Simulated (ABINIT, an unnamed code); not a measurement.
# A GW run on MgTe (Fm-3m) in ABINIT, with inputs changed, part 2 of 2

A base run on MgTe (Fm-3m), then changed inputs.

ABINIT 10.8.3; LDA and many-body steps on it, plane waves. Known limits of the many-body steps: not at the basis limit; exchange with frozen shells missing; no spin-orbit coupling; coarse k mesh.

So far. Step 2 (Screening, 4×4×4 mesh, 76 bands, screening to 141.5 eV): Local fields lower ε∞ by 12 %. On a Γ-centred mesh this coarse the value itself is usually too large, while a short band sum pulls it down. Step 3 (Base): The gap on the mesh goes from 0.35 eV to 1.71 eV, a correction of +1.35 eV.

**5. Another k mesh than the file's**

Level of this step: G0W0 on LDA, plane waves, norm-conserving pseudopotentials (ABINIT).

run.abi reads:

```
acell 3*1.0 Angstrom
rprim 
  -0.000000000000 2.972395220000 2.972395220000
  2.972395220000 -0.000000000000 2.972395220000
  2.972395220000 2.972395220000 -0.000000000000
ntypat 2
znucl 12 52
natom 2
typat 1 2
xred 
  0.000000000000 0.000000000000 0.000000000000
  0.500000000000 0.500000000000 0.500000000000
pp_dirpath "pseudos"
pseudos "Mg.upf, Te.upf"
ecut 38
ngkpt 5 5 5
nshiftk 1
shiftk 0 0 0
kptopt 1
chksymbreak 0
istwfk *1
occopt 1
irdwfk 1
optdriver 4
nband 76
gwcalctyp 0
ecutsigx 38
symsigma 1
nkptgw 2
kptgw 
  0.0000000000 0.0000000000 0.0000000000
  0.5000000000 0.5000000000 0.0000000000
bdgw 
  11 17
  12 15
ecuteps 5.2
irdscr 1
ppmodel 1
indata_prefix "in"
outdata_prefix "out"
tmpdata_prefix "tmp"
```

On the command line:

```bash
$ OMP_NUM_THREADS=1 mpirun -n 4 abinit run.abi > log
```

The program printed:

```text
.Version 10.8.3 of ABINIT. v10.8.2 released Aug 2026.

 Symmetries : space group Fm -3 m (#225); Bravais cF (face-center cubic)
================================================================================
 Values of the parameters that define the memory need of the present run
     intxc =       0    ionmov =       0      iscf =       7    lmnmax =       6
     lnmax =       6     mgfft =      48  mpssoang =       3    mqgrid =    3001
     natom =       2  nloc_mem =       1    nspden =       1   nspinor =       1
    nsppol =       1      nsym =      48    n1xccc =    2501    ntypat =       2
    occopt =       1   xclevel =       1
-    mband =          76        mffmem =           1         mkmem =           3
       mpw =        3988          nfft =      110592          nkpt =          10
================================================================================
  Rough estimation (10% accuracy) of disk space for files :
================================================================================

--------------------------------------------------------------------------------
------------- Echo of variables that govern the present computation ------------
--------------------------------------------------------------------------------
 -outvars: echo values of preprocessed input variables --------
            acell      1.8897261259E+00  1.8897261259E+00  1.8897261259E+00 Bohr

             bdgw          11      17      12      15
      chksymbreak           0
             ecut      3.80000000E+01 Hartree
          ecuteps      5.20000000E+00 Hartree
         ecutsigx      3.80000000E+01 Hartree
          ecutwfn      3.80000000E+01 Hartree
-          fftalg         312
           irdscr           1
           irdwfk           1

[...]
.Using double precision arithmetic ; gwpc =  8

 Real(R)+Recip(G) space primitive vectors, cartesian coordinates (Bohr,Bohr^-1):
 R(1)=  0.0000000  5.6170129  5.6170129  G(1)= -0.0890153  0.0890153  0.0890153
 R(2)=  5.6170129  0.0000000  5.6170129  G(2)=  0.0890153 -0.0890153  0.0890153
 R(3)=  5.6170129  5.6170129  0.0000000  G(3)=  0.0890153  0.0890153 -0.0890153
 Unit cell volume ucvol=  3.5444288E+02 bohr^3
 Angles (23,13,12)=  6.00000000E+01  6.00000000E+01  6.00000000E+01 degrees

--- Pseudopotential description ------------------------------------------------
- Mg Generated using ONCVPSP code by D. R. Hamann
- 12.00000  10.00000  180309                  znucl, zion, pspdat
12 -1012 1 -1 1510                            pspcod,pspxc,lmax,lloc,mmax
     nproj     2     2     0
  pspatm : epsatm=    9.23542517
         --- l  ekb(1:nproj) -->
[...]
pspatm: atomic psp has been read  and splines computed

- Te Generated using ONCVPSP code by D. R. Hamann
- 52.00000  16.00000  180309                  znucl, zion, pspdat
12 -1012 2 -1 1278                            pspcod,pspxc,lmax,lloc,mmax
     nproj     2     2     2
  pspatm : epsatm=   36.15519577
         --- l  ekb(1:nproj) -->
[...]
1    5.754725    1.077586
             2   -5.964186   -1.845108
 pspatm: atomic psp has been read  and splines computed

   1.18015614E+03                                ecore*ucvol(ha*bohr**3)
--------------------------------------------------------------------------------

--- !ERROR
message: |
    Cannot continue, basic dimensions/parameters reported in the header do not agree with input file.
    Check consistency between the content of the WFK external file and the input file.

--- !ERROR
message: |
    Cannot continue, basic dimensions/parameters reported in the header do not agree with input file.
    Check consistency between the content of the WFK external file and the input file.

--- from the log ---
Cannot continue, basic dimensions/parameters reported in the header do not agree with input file.
    Check consistency between the content of the WFK external file and the input file.
```

The run stopped with an error.

The program's words: Cannot continue, basic dimensions/parameters reported in the header do not agree with input file. Check consistency between the content of the WFK external file and the input file.

The fault put into this input: another k mesh than the file's.

**6. Side by side**

```
          run   mesh  bands  screening cutoff (eV)  DFT gap (eV)  gap on the mesh (eV)  direct (eV)  ε∞ used
         base  4×4×4     76                  141.5         0.353                 1.706        3.387    13.78
scissors in G  4×4×4     76                  141.5         0.353                 1.761        3.446    13.78
```

**7. What came out**

| Property | Result |
| --- | --- |
| base | 1.706 eV |
| scissors in G | 1.761 eV |
| known limits | not at the basis limit; exchange with frozen shells missing; no spin-orbit coupling; coarse k mesh |

In words: Scissors in G: +0.055 eV against base (keys changed: mbpt_sciss). Bands and cutoff are finite, so the gap is not at the basis limit. The miss can reach some tenths of an eV and take either sign; the mesh is an error of its own. In the G0W0 runs levels were corrected at 2 k points alone, so a gap called «on the mesh» is the least over those, and an edge elsewhere would be missed. The 4×4×4 mesh is coarse for this cell, which bears on the long-range parts of exchange and screening. The norm-conserving file of at least one element keeps a d shell over frozen s and p shells of the same row. Exchange with those shells is missing from the self-energy, an error of 0.3 to 0.9 eV in cases checked, whose sign depends on which edge lies on those atoms. The many-body steps are scalar-relativistic: spin-orbit coupling is not in them.

[Paths, hosts, dates, memory and timing lines, banners, echoed tables and standing remarks are left out of the program output.]

[Logs are printed without paths, hosts, clocks, repeated set-up lines and the standing remarks that a program may print on its own settings, such as how far it seeks lower states.]

[Runs of the session that timed out or met a known fault of the program may be left out.]

[Hosts, paths, dates, database ids (printed as entryN), source tags and the programs' standing remarks are cut or masked in the printed files.]

[G0W0 gaps are taken among the corrected bands and points alone; a level outside them can change the order at an edge.]

[Where the unnamed code stands beside ABINIT at settings called matched, ABINIT's density can come from a denser mesh and the files from another edition; pairs whose starting gaps differed by over 0.03 eV were left out, so agreement reads better than it is.]
